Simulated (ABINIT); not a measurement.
# Quasiparticle gap of PbI2 (P-3m1) in ABINIT, part 3 of 3

Aim: the G0W0 gap of PbI2 (P-3m1) on PBE, step by step.

ABINIT 10.8.3; PBE and many-body steps on it, plane waves. Known limits of the many-body steps: not at the basis limit; no spin-orbit coupling; coarse k mesh.

So far. Step 4 (Empty states on the mesh, 3×3×2 mesh, 296 bands): On this mesh the gap is 2.234 eV. Step 5 (Screening, 3×3×2 mesh, 270 bands, screening to 130.6 eV): Local fields lower ε∞ by 19 %. On a Γ-centred mesh this coarse the value itself is usually too large, while a short band sum pulls it down.

## Step 6: Self-energy, 3×3×2 mesh, 270 bands, screening to 130.6 eV

The self-energy is evaluated for the states that the input lists, and the levels follow from it, in one-shot runs by the linearised quasiparticle equation.

This step: G0W0 on PBE, plane waves, norm-conserving pseudopotentials.

The input, run.abi:

```
acell 3*1.0 Angstrom
rprim 
  4.554999999978 0.000000000005 0.000000000000
  -2.277499999993 3.944745714217 0.000000000000
  0.000000000000 0.000000000000 6.977000000000
ntypat 2
znucl 82 53
natom 3
typat 1 2 2
xred 
  0.000000000000 0.000000000000 0.000000000000
  0.333333333333 0.666666666667 0.265000000000
  0.666666666667 0.333333333333 0.735000000000
pp_dirpath "pseudos"
pseudos "Pb.upf, I.upf"
ecut 34
ngkpt 3 3 2
nshiftk 1
shiftk 0 0 0
kptopt 1
chksymbreak 0
istwfk *1
occopt 1
irdwfk 1
optdriver 4
nband 270
gwcalctyp 0
ecutsigx 34
symsigma 1
nkptgw 2
kptgw 
  0.0000000000 0.0000000000 0.5000000000
  0.0000000000 0.0000000000 0.0000000000
bdgw 
  34 39
  34 39
ecuteps 4.8
irdscr 1
ppmodel 1
indata_prefix "in"
outdata_prefix "out"
tmpdata_prefix "tmp"
```

Started as:

```bash
$ OMP_NUM_THREADS=1 mpirun -n 4 abinit run.abi > log
```

Numbers of over 12 decimals in the logs are rounded to 6 here.

Output:

```text
.Version 10.8.3 of ABINIT. v10.8.2 released Aug 2026.

 Symmetries : space group P-3 m 1 (#164); Bravais hP (primitive hexag.)
[... echo of the input left out ...]
== DATASET  1 ==================================================================
-   mpi_nproc: 4, omp_nthreads: 1 (-1 if OMP is not activated)

--- !DatasetInfo
iteration_state: {dtset: 1, }
dimensions: {natom: 3, nkpt: 6, mband: 270, nsppol: 1, nspinor: 1, nspden: 1, mpw: 8051, }
cutoff_energies: {ecut:  34.0, pawecutdg:  -1.0, }
electrons: {nelect:   7.20000000E+01, charge:   0.00000000E+00, occopt:   1.00000000E+00, tsmear:   1.00000000E-02, }

 SIGMA: Calculation of the GW corrections

 Based on a program developped by R.W. Godby, V. Olevano, G. Onida, and L. Reining.
 Incorporated in ABINIT by V. Olevano, G.-M. Rignanese, and M. Torrent.
.Using double precision arithmetic ; gwpc =  8

[... cell and pseudopotentials left out ...]
--------------------------------------------------------------------------------

 ==== K-mesh for the wavefunctions ====
 Number of points in the irreducible wedge :     6
[... list of points left out ...]
 Together with 12 symmetry operations and time-reversal symmetry
 yields    18 points in the full Brillouin Zone.

 ==== Q-mesh for screening function ====
 Number of points in the irreducible wedge :     6
[... list of points left out ...]
 Together with 12 symmetry operations and time-reversal symmetry
 yields    18 points in the full Brillouin Zone.

 vcoul_init : cutoff-mode = AUXILIARY_FUNCTION
 q-points for optical limit:   1
     1)      0.000010    0.000020    0.000030
 setmesh: FFT mesh size selected  =    40x   40x   72
          total number of points  =       115200

 Number of electrons calculated from density =   72.0000; Expected =   72.0000
 average of density, n =  0.085106
 r_s =    1.4103
 omega_plasma =   28.1407 [eV]

 === KS Band Gaps ===
  >>>> For spin  1
   Minimum direct gap =   2.2338 [eV], located at k-point      :   0.0000  0.0000  0.5000
   Fundamental gap    =   2.2338 [eV], Top of valence bands at :   0.0000  0.0000  0.5000
                                       Bottom of conduction at :   0.0000  0.0000  0.5000
 SIGMA fundamental parameters:
 PLASMON POLE MODEL  1
 number of plane-waves for SigmaX                 8051
 number of plane-waves for SigmaC and W            439
 number of plane-waves for wavefunctions          8051
 number of bands                                   270
 number of independent spin polarizations            1
 number of spinorial components                      1
 number of k-points in IBZ                           6
 number of q-points in IBZ                           6
 number of symmetry operations                      12
 number of k-points in BZ                           18
 number of q-points in BZ                           18
 number of frequencies for dSigma/dE                 9
 frequency step for dSigma/dE [eV]                0.25
 number of omega for Sigma on real axis              0
 max omega for Sigma on real axis  [eV]           0.00
 zcut for avoiding poles [eV]                     0.10

 EPSILON^-1 parameters (SCR file):
 dimension of the eps^-1 matrix on file            439
 dimension of the eps^-1 matrix used               439
 number of plane-waves for wavefunctions          8051
 number of bands                                   270
 number of q-points in IBZ                           6
 number of frequencies                               2
 number of real frequencies                          1
 number of imag frequencies                          1

 matrix elements of self-energy operator (all in [eV])

 Perturbative Calculation

--- !SelfEnergy_ee
iteration_state: {dtset: 1, }
kpoint     : [   0.000,    0.000,    0.500, ]
spin       : 1
KS_gap     :    2.234
QP_gap     :    3.077
Delta_QP_KS:    0.844
data: !SigmaeeData |
     Band     E0 <VxcDFT>   SigX SigC(E0)      Z dSigC/dE  Sig(E)    E-E0       E
       34   3.214 -13.619 -16.284   1.718   0.797  -0.255 -14.374  -0.755   2.458
       35   3.214 -13.619 -16.284   1.718   0.797  -0.255 -14.374  -0.755   2.458
       36   3.966 -13.941 -15.803   1.141   0.803  -0.245 -14.521  -0.580   3.386
       37   6.200  -9.978  -6.277  -3.381   0.824  -0.213  -9.714   0.264   6.464
       38   7.163 -10.948  -7.106  -3.376   0.819  -0.221 -10.566   0.381   7.544
       39   7.163 -10.948  -7.106  -3.376   0.819  -0.221 -10.566   0.381   7.544

--- !SelfEnergy_ee
iteration_state: {dtset: 1, }
kpoint     : [   0.000,    0.000,    0.000, ]
spin       : 1
KS_gap     :    3.192
QP_gap     :    4.175
Delta_QP_KS:    0.983
data: !SigmaeeData |
     Band     E0 <VxcDFT>   SigX SigC(E0)      Z dSigC/dE  Sig(E)    E-E0       E
       34   3.037 -13.446 -16.192   1.768   0.796  -0.256 -14.225  -0.779   2.258
       35   3.037 -13.446 -16.192   1.768   0.796  -0.256 -14.225  -0.779   2.258
       36   3.253 -13.539 -16.051   1.636   0.797  -0.255 -14.237  -0.698   2.555
       37   6.445 -10.167  -6.467  -3.353   0.822  -0.217  -9.882   0.285   6.730
       38   7.346 -11.220  -7.300  -3.421   0.816  -0.225 -10.813   0.408   7.754
       39   7.346 -11.220  -7.300  -3.421   0.816  -0.225 -10.813   0.408   7.754

== END DATASET(S) ==============================================================
================================================================================

 -outvars: echo values of variables after computation  --------
           etotal      0.0000000000E+00
            nband         270
             nkpt           6
          spgroup         164
 [... the other variables as echoed above ...]

 Calculation completed.
```

Run time: 49 s. Hardware: 4 MPI ranks of Arm Neoverse V1, shared host; peak memory 1.8 GiB; 3.3 min of CPU time.

Numbers from this step:

| Quantity | Value |
| --- | --- |
| G0W0 gap on the points computed | 3.078 eV |
| starting gap on the mesh | 2.234 eV |
| k of the valence top | 0, 0, 0.5 |
| k of the conduction bottom | 0, 0, 0.5 |
| Z at the valence top | 0.803 |
| Z at the conduction bottom | 0.824 |
| least direct G0W0 gap on the computed points | 3.078 eV |

The gap on the mesh goes from 2.23 eV to 3.08 eV, a correction of +0.84 eV.

Limits: finite bands, cutoff and mesh; no spin-orbit coupling; coarse k mesh. v1 is the top filled band, c1 the lowest empty one. Levels before and after the correction, in eV, zero at the valence-band top of each column:

|  | conduction bottom | valence top |
| --- | --- | --- |
| Kohn-Sham | 2.23 | 0.00 |
| G0W0 | 3.08 | 0.00 |

|  | level | energy (eV) |
| --- | --- | --- |
| Kohn-Sham | (0 0 0.5) v3-v2 | -0.752 |
| Kohn-Sham | (0 0 0.5) v1 | 0.000 |
| Kohn-Sham | (0 0 0.5) c1 | 2.234 |
| Kohn-Sham | (0 0 0.5) c2-c3 | 3.197 |
| G0W0 | (0 0 0.5) v3-v2 | -0.928 |
| G0W0 | (0 0 0.5) v1 | 0.000 |
| G0W0 | (0 0 0.5) c1 | 3.078 |
| G0W0 | (0 0 0.5) c2-c3 | 4.158 |

## Step 7: Where the time went

Times are wall times on 4 MPI ranks of Arm Neoverse V1, shared host, good to a factor of about two.

| step | time | share | memory (GiB) |
| --- | --- | --- | --- |
| ground state | 51 s | 8 % | 0.53 |
| bands along the symmetry lines | 72 s | 11 % | 0.55 |
| empty states on the mesh | 4.6 min | 43 % | 0.59 |
| screening | 3.1 min | 30 % | 2.0 |
| self-energy | 49 s | 8 % | 1.8 |

## Step 8: What came out

| Property | Result |
| --- | --- |
| PBE gap | 2.23 eV, direct |
| G0W0 gap on the mesh | 3.08 eV |
| GW settings | 3×3×2 mesh, 270 bands, screening to 130.6 eV, Godby-Needs plasmon pole |
| known limits | not at the basis limit; no spin-orbit coupling; coarse k mesh |

**Reading.** G0W0 moves the gap on the mesh from 2.23 eV to 3.08 eV (+0.84 eV), with Z of 0.80 and 0.82 at the edges. Local fields lower the RPA ε∞ on this mesh from 7.56 to 6.09; a Γ-centred mesh this coarse tends to raise both, most where the direct gap is narrow, while a short band sum lowers them. Only 2 of the mesh's irreducible points were corrected, so a valley elsewhere could overtake. Bands and cutoff are finite, so the gap is not at the basis limit. The miss can reach some tenths of an eV and take either sign; the mesh is an error of its own. In the G0W0 run levels were corrected at 2 k points alone, so a gap called «on the mesh» is the least over those, and an edge elsewhere would be missed. The 3×3×2 mesh is coarse for this cell, which bears on the long-range parts of exchange and screening. Where an edge is built on 6p states of lead, bismuth or thallium, scalar-relativistic gaps usually stand too wide, by a few tenths to over one eV. The many-body steps are scalar-relativistic: spin-orbit coupling is not in them.

[Paths, hosts, dates, memory and timing lines, banners, echoed tables and standing remarks are left out of the program output.]

[Logs are printed without paths, hosts, clocks, repeated set-up lines and the standing remarks that a program may print on its own settings, such as how far it seeks lower states.]

[Runs of the session that timed out or met a known fault of the program may be left out.]

[Hosts, paths, dates, database ids (printed as entryN), source tags and the programs' standing remarks are cut or masked in the printed files.]

[G0W0 gaps are taken among the corrected bands and points alone; a level outside them can change the order at an edge.]

[Where the unnamed code stands beside ABINIT at settings called matched, ABINIT's density can come from a denser mesh and the files from another edition; pairs whose starting gaps differed by over 0.03 eV were left out, so agreement reads better than it is.]
